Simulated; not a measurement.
# Charge state +1 of H_S in CaS (Fm-3m)

One charge state (+1) of a hydrogen on a lattice site in CaS (Fm-3m), run in a cell of 64 host atoms with 1 S taken out and 1 H put in.

Main program and level: unnamed code; plane-wave PAW DFT, PBEsol; relaxation and single points of a defect supercell at fixed charge in a uniform background.

**1. Starting point**

The cell holds 64 atoms: 32 Ca, 31 S and 1 H. Its edges and angles: a = 11.266 Å, b = 11.266 Å, c = 11.266 Å, α = 90.0°, β = 90.0°, γ = 90.0°. It derives from CaS (space group Fm-3m). Nearest the centre at fractional (0.250, 0.500, 0.500): H31 at 0.00 Å, Ca28 at 2.82 Å, Ca27 at 2.82 Å, Ca12 at 2.82 Å, Ca19 at 2.82 Å, Ca25 at 2.82 Å, Ca57 at 2.82 Å, S32 at 3.98 Å. The cell carries charge +1.

As a file:

```xyz
64
Lattice="11.2664 0.0000 0.0000 0.0000 11.2664 0.0000 0.0000 0.0000 11.2664" Properties=species:S:1:pos:R:3 pbc="T T T"
Ca    0.0000    0.0000    0.0000
Ca    0.0000    2.8166    2.8166
Ca    2.8166    0.0000    2.8166
Ca    2.8166    2.8166    0.0000
S     0.0000    0.0000    2.8166
S     0.0000    2.8166    0.0000
S     2.8166    0.0000    0.0000
S     2.8166    2.8166    2.8166
Ca    0.0000    0.0000    5.6332
Ca    0.0000    2.8166    8.4498
Ca    2.8166    0.0000    8.4498
Ca    2.8166    2.8166    5.6332
S     0.0000    0.0000    8.4498
S     0.0000    2.8166    5.6332
S     2.8166    0.0000    5.6332
S     2.8166    2.8166    8.4498
Ca    0.0000    5.6332    0.0000
Ca    0.0000    8.4498    2.8166
Ca    2.8166    5.6332    2.8166
Ca    2.8166    8.4498    0.0000
S     0.0000    5.6332    2.8166
S     0.0000    8.4498    0.0000
S     2.8166    5.6332    0.0000
S     2.8166    8.4498    2.8166
Ca    0.0000    5.6332    5.6332
Ca    0.0000    8.4498    8.4498
Ca    2.8166    5.6332    8.4498
Ca    2.8166    8.4498    5.6332
S     0.0000    5.6332    8.4498
S     0.0000    8.4498    5.6332
H     2.8166    5.6332    5.6332
S     2.8166    8.4498    8.4498
Ca    5.6332    0.0000    0.0000
Ca    5.6332    2.8166    2.8166
Ca    8.4498    0.0000    2.8166
Ca    8.4498    2.8166    0.0000
S     5.6332    0.0000    2.8166
S     5.6332    2.8166    0.0000
S     8.4498    0.0000    0.0000
S     8.4498    2.8166    2.8166
Ca    5.6332    0.0000    5.6332
Ca    5.6332    2.8166    8.4498
Ca    8.4498    0.0000    8.4498
Ca    8.4498    2.8166    5.6332
S     5.6332    0.0000    8.4498
S     5.6332    2.8166    5.6332
S     8.4498    0.0000    5.6332
S     8.4498    2.8166    8.4498
Ca    5.6332    5.6332    0.0000
Ca    5.6332    8.4498    2.8166
Ca    8.4498    5.6332    2.8166
Ca    8.4498    8.4498    0.0000
S     5.6332    5.6332    2.8166
S     5.6332    8.4498    0.0000
S     8.4498    5.6332    0.0000
S     8.4498    8.4498    2.8166
Ca    5.6332    5.6332    5.6332
Ca    5.6332    8.4498    8.4498
Ca    8.4498    5.6332    8.4498
Ca    8.4498    8.4498    5.6332
S     5.6332    5.6332    8.4498
S     5.6332    8.4498    5.6332
S     8.4498    5.6332    5.6332
S     8.4498    8.4498    8.4498
```

The host's dielectric constants go in as inputs: 5.32 for the electrons alone, 11.01 with the ions, computed on the host (DFPT, PBEsol, on the LDA cell), and a cell off the functional's own equilibrium shifts the ionic part.

The cell's shortest repeat is 11.3 Å.

**2. Relaxing the atoms, PBEsol**

Each atom starts 0.05 Å or so off its site in a random direction: a symmetric start keeps its symmetry, and would miss off-centre moves and Jahn–Teller distortions. Forces are taken at the zone centre alone. The cell holds 1 electron fewer than the neutral one, with a uniform background that keeps it neutral on the whole.

qp1.relax_smeared/input.yaml reads:

```yaml
crystal:
  lattice:
    - [5.6332188, 0.0, 0.0]
    - [0.0, 5.6332188, 0.0]
    - [0.0, 0.0, 5.6332188]
  atoms:
    - { symbol: Ca, position: [0.0, 0.0, 0.0] }
    - { symbol: Ca, position: [0.0, 0.5, 0.5] }
    - { symbol: Ca, position: [0.5, 0.0, 0.5] }
    - { symbol: Ca, position: [0.5, 0.5, 0.0] }
    - { symbol: S, position: [0.0, 0.0, 0.5] }
    - { symbol: S, position: [0.0, 0.5, 0.0] }
    - { symbol: S, position: [0.5, 0.0, 0.0] }
    - { symbol: S, position: [0.5, 0.5, 0.5] }
  supercell: [2, 2, 2]
  defects: [{ substitution: { at: 30, symbol: H } }]
total_charge: 1
basis:
  ecutwfc: 420
  xc_grid: 2
hamiltonian:
  xc: pbesol
kpoints:
  mp_grid: { grid: [1, 1, 1] }
scf:
  occupations: { method: fermi_dirac, width: 0.01 }
  max_iter: 60
output:
  forces: true
  charged_corrections: { epsilon: 5.32, static_epsilon: 11.01 }
relax:
  f_tol: 0.01
  max_steps: 80
  random_displacement: { amplitude: 0.05, seed: 7 }
checkpoint:
  write: "../qp1.relax_smeared.run"
  compress: false
  write_wavefunctions: true
  write_every: 100000
```

Started as:

```bash
$ dft run input.yaml --threads 4 --pin off --max-ram 7536MiB --backend cpu --events-out ev --progress --plain --runs-dir out
```

Numbers of over 12 decimals in the logs are rounded to 6 here.

The log of the run:

```text
[... repeated set-up lines and file paths are left out, and long positions are rounded to six places ...]
Engine: dft, x86_64-unknown-linux-gnu
Pseudopotentials: kind: paw
Pseudopotential: Ca, paw, valence charge 10, recommended cutoff 420 eV (normal), Ca.paw
Pseudopotential: S, paw, valence charge 6, recommended cutoff 420 eV (normal), S.paw
Pseudopotential: H, paw, valence charge 1, recommended cutoff 420 eV (normal), H.paw
Functional definition: PBEsol
  exchange = pbesol_x
  correlation = pbesol_c
Crystal: 64 atoms, lattice volume = 1430.078 Å³
Basis set: ecut = 420 eV, 28017 PW (Γ), exchange–correlation on 160×160×160 points (8 copies of the dense FFT grid, shifted against one another)
Bands: 317, of which v1, the nominal top of the filled ones, is band 253 counted from 1 (252 counted from 0)
Symmetry: 1 space group operations
k-points: 1
Non-local potential: Ca, projectors of the file, l = 0: 3, l = 1: 2, l = 2: 2
Non-local potential: S, projectors of the file, l = 0: 2, l = 1: 2, l = 2: 2
Non-local potential: H, projectors of the file, l = 0: 2, l = 1: 1
PAW form: soft (Blöchl's): semilocal exchange-correlation on the pseudo side does not see the compensation charge
PAW frozen core: Ca, regenerated for the run's functional, and the local potential with it (the file was generated under x = pbe(κ = 0.804, μ = 0.219515), c = pbe(β = 0.066725))
PAW frozen core: S, regenerated for the run's functional, and the local potential with it (the file was generated under x = pbe(κ = 0.804, μ = 0.219515), c = pbe(β = 0.066725))
PAW one-centre angular grid: Ca, 110 points (default); XC on 64 Gauss nodes
PAW one-centre angular grid: S, 110 points (default); XC on 64 Gauss nodes
PAW one-centre angular grid: H, 110 points (default); XC on 64 Gauss nodes
Initial density: superposition of atomic densities (neutral atoms scaled as one to the charged cell's electrons: chi_scale 0, normalization atom), corrected by the library's trained network
Initial wavefunctions: pseudopotential atomic-orbital guess
Functional: x = pbesol(κ = 0.804, μ = 0.123457), c = pbesol(β = 0.046)
SCF iter   1: F=—  HF=-84990.138975 eV  |F-HF|=—  |Δ(HF+E_count)|=         —  Δρ=3.23e-3  dr2=3.18e-1  ethr=1.77e-3  ⟨swp⟩=7.0  Hψ=1320  notcnv=0  defer=52
preconditioner: auto → Resta (q_TF=auto, 2.295 Å⁻¹)  ε∞=2.8  [insulator: Δε(μ)=2.096 eV  Ē_g=15.549 eV  σ=0.010 eV  W_gap=1.00  n_scr=256 (ndim 8)  ℏωp=20.6 eV  f_vac=0.000  D(μ)=0.00/eV (n_scr^D=0)  ε∞_Penn≈2.8]
SCF iter   2: F=—  HF=-84990.070219 eV  |F-HF|=—  |Δ(HF+E_count)|=   6.88e-2  Δρ=1.20e-3  dr2=3.35e-2  ethr=6.29e-5  ⟨swp⟩=3.0  Hψ=470  notcnv=0  defer=55
SCF iter   3: F=—  HF=-84990.063385 eV  |F-HF|=—  |Δ(HF+E_count)|=   6.83e-3  Δρ=4.04e-4  dr2=3.14e-3  ethr=6.61e-6  ⟨swp⟩=3.0  Hψ=368  notcnv=0  defer=55
SCF iter   4: F=—  HF=-84990.063351 eV  |F-HF|=—  |Δ(HF+E_count)|=   3.35e-5  Δρ=1.27e-4  dr2=4.09e-4  ethr=6.20e-7  ⟨swp⟩=3.0  Hψ=493  notcnv=0  defer=55
SCF iter   5: F=—  HF=-84990.062417 eV  |F-HF|=—  |Δ(HF+E_count)|=   9.34e-4  Δρ=3.44e-5  dr2=1.86e-5  ethr=8.09e-8  ⟨swp⟩=2.0  Hψ=411  notcnv=0  defer=55
SCF iter   6: F=-84990.062424 eV  HF=-84990.062424 eV  |F-HF|=3.85e-7  |Δ(HF+E_count)|=   6.52e-6  Δρ=6.90e-6  dr2=7.07e-7  ethr=4.94e-10  ⟨swp⟩=4.0  Hψ=1047  notcnv=0
SCF 1 converged in 6 iterations: F = -84990.062424 eV  dr2 = 7.07e-7
  greatest PAW one-centre occupation: 0.995 electrons in one spin orbital (limit 2), on the Ca atom at site 18 (counted from 0), in its partial waves of l = 0
relax step   1: F+E_penalty+E_count = -84990.06242425 eV  Δ(F+E_penalty+E_count) = +0.000e0 eV  max|allowed force component| = 5.805e-1 eV/Å  Δτ_max = 0.0000 Å  (6 SCF iters, dr2 threshold 2.50e-6 eV, accepted)
[... the SCF cycles and remarks between the steps are left out from here to the last step ...]
relax step   2: F+E_penalty+E_count = -84989.99188067 eV  Δ(F+E_penalty+E_count) = +7.054e-2 eV  max|allowed force component| = 7.485e-1 eV/Å  Δτ_max = 0.1947 Å  (6 SCF iters, dr2 threshold 2.11e-5 eV, rejected (line search))
relax step   3: F+E_penalty+E_count = -84990.66787718 eV  Δ(F+E_penalty+E_count) = -6.055e-1 eV  max|allowed force component| = 4.376e-2 eV/Å  Δτ_max = 0.0914 Å  (7 SCF iters, accepted)
relax step   4: F+E_penalty+E_count = -84990.67224786 eV  Δ(F+E_penalty+E_count) = -4.371e-3 eV  max|allowed force component| = 8.550e-3 eV/Å  Δτ_max = 0.0341 Å  (6 SCF iters, dr2 threshold 1.20e-7 eV, accepted)
relax step   5: F+E_penalty+E_count = -84990.67224786 eV  Δ(F+E_penalty+E_count) = -4.802e-9 eV  max|allowed force component| = 8.553e-3 eV/Å  Δτ_max = 0.0000 Å  (3 SCF iters, accepted)
relax step   6: F+E_penalty+E_count = -84990.67236604 eV  Δ(F+E_penalty+E_count) = -1.182e-4 eV  max|allowed force component| = 1.060e-2 eV/Å  Δτ_max = 0.0191 Å  (5 SCF iters, accepted)
relax step   7: F+E_penalty+E_count = -84990.67243958 eV  Δ(F+E_penalty+E_count) = -7.354e-5 eV  max|allowed force component| = 4.420e-4 eV/Å  Δτ_max = 0.0045 Å  (4 SCF iters, dr2 threshold 1.12e-7 eV, accepted)
iter 1 solved again at ethr=2.39e-11 eV; its pass at ethr=3.10e-3 eV (dr2=1.21e-7 eV) is discarded
SCF iter   1: F=—  HF=-84990.670056 eV  |F-HF|=—  |Δ(HF+E_count)|=         —  Δρ=3.38e-6  dr2=1.28e-7  ethr=2.39e-11  ⟨swp⟩=3.0  Hψ=1164  notcnv=0  defer=55
SCF iter   2: F=—  HF=-84990.672440 eV  |F-HF|=—  |Δ(HF+E_count)|=   2.38e-3  Δρ=1.76e-6  dr2=3.00e-8  ethr=1.98e-11  ⟨swp⟩=2.0  Hψ=1108  notcnv=0
SCF iter   3: F=-84990.672440 eV  HF=-84990.672440 eV  |F-HF|=8.11e-9  |Δ(HF+E_count)|=   1.82e-8  Δρ=9.69e-7  dr2=9.21e-9  ethr=5.92e-12  ⟨swp⟩=2.0  Hψ=761  notcnv=0
SCF 8 converged in 3 iterations: F = -84990.672440 eV  dr2 = 9.21e-9
relax step   8: F+E_penalty+E_count = -84990.67243961 eV  Δ(F+E_penalty+E_count) = -2.733e-8 eV  max|allowed force component| = 4.813e-4 eV/Å  Δτ_max = 0.0000 Å  (3 SCF iters, accepted)
NSCF: frozen V_eff on 1 k-points
the band table was solved once a step of the walk had ended and its energy, with any forces and stress, was formed, with the checks that follow a solve (1461 applications of the Hamiltonian). They found nothing against the state; [...]
SCF converged after 3 iterations
Free energy (F): -84990.672440 eV
Harris-Foulkes:  -84990.672440 eV  (|F-HF|=8.11e-9)
Internal energy: -84990.672440 eV  (E = F + TS)
E sigma→0 (E₀):  -84990.672440 eV
Fermi energy:    7.205127 eV
--- Per-component energies (eV) ---
  E_band       = -4203.090215
  E_kinetic    = 12263.441476
  E_local      = -26160.767059  (includes V_loc(G=0)·N_el)
  E_nonlocal   = 2943.280531
  E_hartree    = 8600.596845
  E_xc         = -7373.333120
  E_vxc        = -8221.141667  (∫ρ·V_xc dr)
  E_paw        = -44888.190435  (= ΣΔE_a)
  E_vpaw       = -2229.094595  (= ΣTr[D̂ρ^β])
  E_aug_tail   = -0.001154  (compensation charges beyond the density's cutoff)
  E_ewald      = -30381.421371
  E_core_change = 5.721847  (= ΣΔE_core)
  E_smearing   = -0.000000  (= −TS)
  E_closure    = -0.000000  (closes the sum)
  E_deformation_potential = 14.736207  (in the stress; not in F)
  Σ components = -84990.672440   (vs F -84990.672440, Δ=0.00e0)
--- Forces (eV/Å), atoms counted from 1 ---
  atom   1  Ca     0.00002509    -0.00005054    -0.00008311
  atom   2  Ca    -0.00001130     0.00002933     0.00000824
  [... 9 atoms left out ...]
  atom  12  Ca    -0.00000163     0.00034978     0.00002455
  [... 1 atom left out ...]
  atom  14  S     -0.00000418    -0.00008322    -0.00006643
  [... 4 atoms left out ...]
  atom  19  Ca    -0.00001041     0.00004960     0.00041971
  [... 4 atoms left out ...]
  atom  24  S     -0.00002083    -0.00005515    -0.00007624
  atom  25  Ca    -0.00000118     0.00008935     0.00002762
  [... 1 atom left out ...]
  atom  27  Ca     0.00004320     0.00003462     0.00048195
  atom  28  Ca    -0.00000066     0.00037211     0.00004112
  [... 1 atom left out ...]
  atom  30  S     -0.00001428    -0.00007974    -0.00005065
  atom  31  H      0.00002555    -0.00042141    -0.00016887
  [... 25 atoms left out ...]
  atom  57  Ca    -0.00002025     0.00007539     0.00005514
  [... 7 atoms left out ...]
  max |Σ_I F_I| component: 3.92e-5 eV/Å
--- Charged-cell corrections in eV (Makov–Payne, q = +1.000 e, ε = 11.010) ---
  F (periodic)     = -84990.672440  (uncorrected; the corrections below are reported, never added to it)
  E_corr1          = +0.164685  (monopole, q²α_M/2εL)
  F Makov-Payne    = -84990.507755  (F + E_corr1; no measured alignment; for a localised charge, not one spread in a band: unchecked)
  no potential alignment in this run, which stands beside a crystal: run the host's input off dft write-host-input, and read the two finished runs by dft place-levels (neither reads a slab, a wire or a sheet, whose cell leaves a vacuum)
--- Band table (eV) ---
  k-point 0: bands = ["-32.9814", "-32.9779", "-32.9779", "-32.9779", [... 309 left out ...] "11.5654", "11.5654", "11.5654", "11.5889"]
--- Relaxed structure (8 steps of the walk, 7 accepted, 0 SCFs on fresh bases) ---
  F+E_penalty+E_count = -84990.67243961 eV   max|allowed force component| = 4.813e-4 eV/Å
  atoms:
    - { symbol: Ca, position: [-0.000178, -0.000477, -7.020805339298085e-5] }
    - { symbol: Ca, position: [6.784015454915729e-6, 0.249155, 0.249560] }
    [... 9 atoms left out ...]
    - { symbol: Ca, position: [0.250373, 0.244019, 0.499927] }
    [... 1 atom left out ...]
    - { symbol: S, position: [0.002974, 0.252119, 0.499929] }
    [... 4 atoms left out ...]
    - { symbol: Ca, position: [0.250374, 0.499524, 0.244426] }
    [... 4 atoms left out ...]
    - { symbol: S, position: [0.250374, 0.746922, 0.252517] }
    - { symbol: Ca, position: [-0.005081, 0.499523, 0.499926] }
    [... 1 atom left out ...]
    - { symbol: Ca, position: [0.250373, 0.499525, 0.755334] }
    - { symbol: Ca, position: [0.250373, 0.754929, 0.499926] }
    [... 1 atom left out ...]
    - { symbol: S, position: [0.002966, 0.746926, 0.499929] }
    - { symbol: H, position: [0.250369, 0.499640, 0.500007] }
    [... 25 atoms left out ...]
    - { symbol: Ca, position: [0.505829, 0.499524, 0.499926] }
    [... 7 atoms left out ...]
```

Run time: 23 s. Hardware: 4 threads of AMD EPYC 9R45, shared host; peak memory 1.7 GiB.

The steps of the relaxation:

| step | energy less that of the first step (eV) | largest force component (eV/Å) |
| --- | --- | --- |
| 1 | 0.0000 | 0.5805 |
| 2 | 0.0705 | 0.7485 |
| 3 | -0.6055 | 0.0438 |
| 4 | -0.6098 | 0.0086 |
| 5 | -0.6098 | 0.0086 |
| 6 | -0.6099 | 0.0106 |
| 7 | -0.6100 | 0.0004 |
| 8 | -0.6100 | 0.0005 |

Relaxation step 2 was tried and not accepted.

The atoms that moved most (Å, from the sites as typed, ahead of the random displacement, the mean shift of all atoms taken out):

| atom | dx | dy | dz | length |
| --- | --- | --- | --- | --- |
| Ca12 | 0.000 | -0.062 | 0.000 | 0.062 |
| Ca19 | 0.000 | 0.000 | -0.062 | 0.062 |
| Ca57 | 0.061 | 0.000 | 0.000 | 0.061 |
| Ca25 | -0.061 | 0.000 | 0.000 | 0.061 |
| Ca27 | 0.000 | 0.000 | 0.061 | 0.061 |
| Ca28 | 0.000 | 0.061 | 0.000 | 0.061 |
| S8 | 0.000 | 0.029 | 0.029 | 0.041 |
| S46 | -0.029 | 0.029 | 0.000 | 0.041 |

The largest force component ends at 0.0005 eV/Å, within the tolerance of 0.01 eV/Å. The energy fell by 0.61 eV, counted from the randomly displaced start.

Neighbours of H31 at the end:

| atom | distance (Å) |
| --- | --- |
| Ca28 | 2.876 |
| Ca27 | 2.877 |
| Ca25 | 2.878 |
| Ca57 | 2.878 |
| Ca19 | 2.879 |
| Ca12 | 2.880 |
| S32 | 3.940 |
| S30 | 3.941 |
| S62 | 3.941 |
| S29 | 3.941 |
| S61 | 3.941 |
| S24 | 3.942 |
| S16 | 3.942 |
| S21 | 3.942 |
| S53 | 3.943 |
| S14 | 3.943 |

(Part 1 of 2 ends here.)

[Logs are printed without paths, hosts, clocks, repeated set-up lines and the standing remarks that a program may print on its own settings, such as how far it seeks lower states.]

[Hosts, paths, dates, database ids (printed as entryN), source tags and the programs' standing remarks are cut or masked in the printed files.]

[A defect's name tells the site on which it was built; relaxed atoms can leave that site.]

[For some hosts the program warned that the k-mesh of the response run may be too coarse for force constants and the static dielectric constant; such warnings are not shown here.]
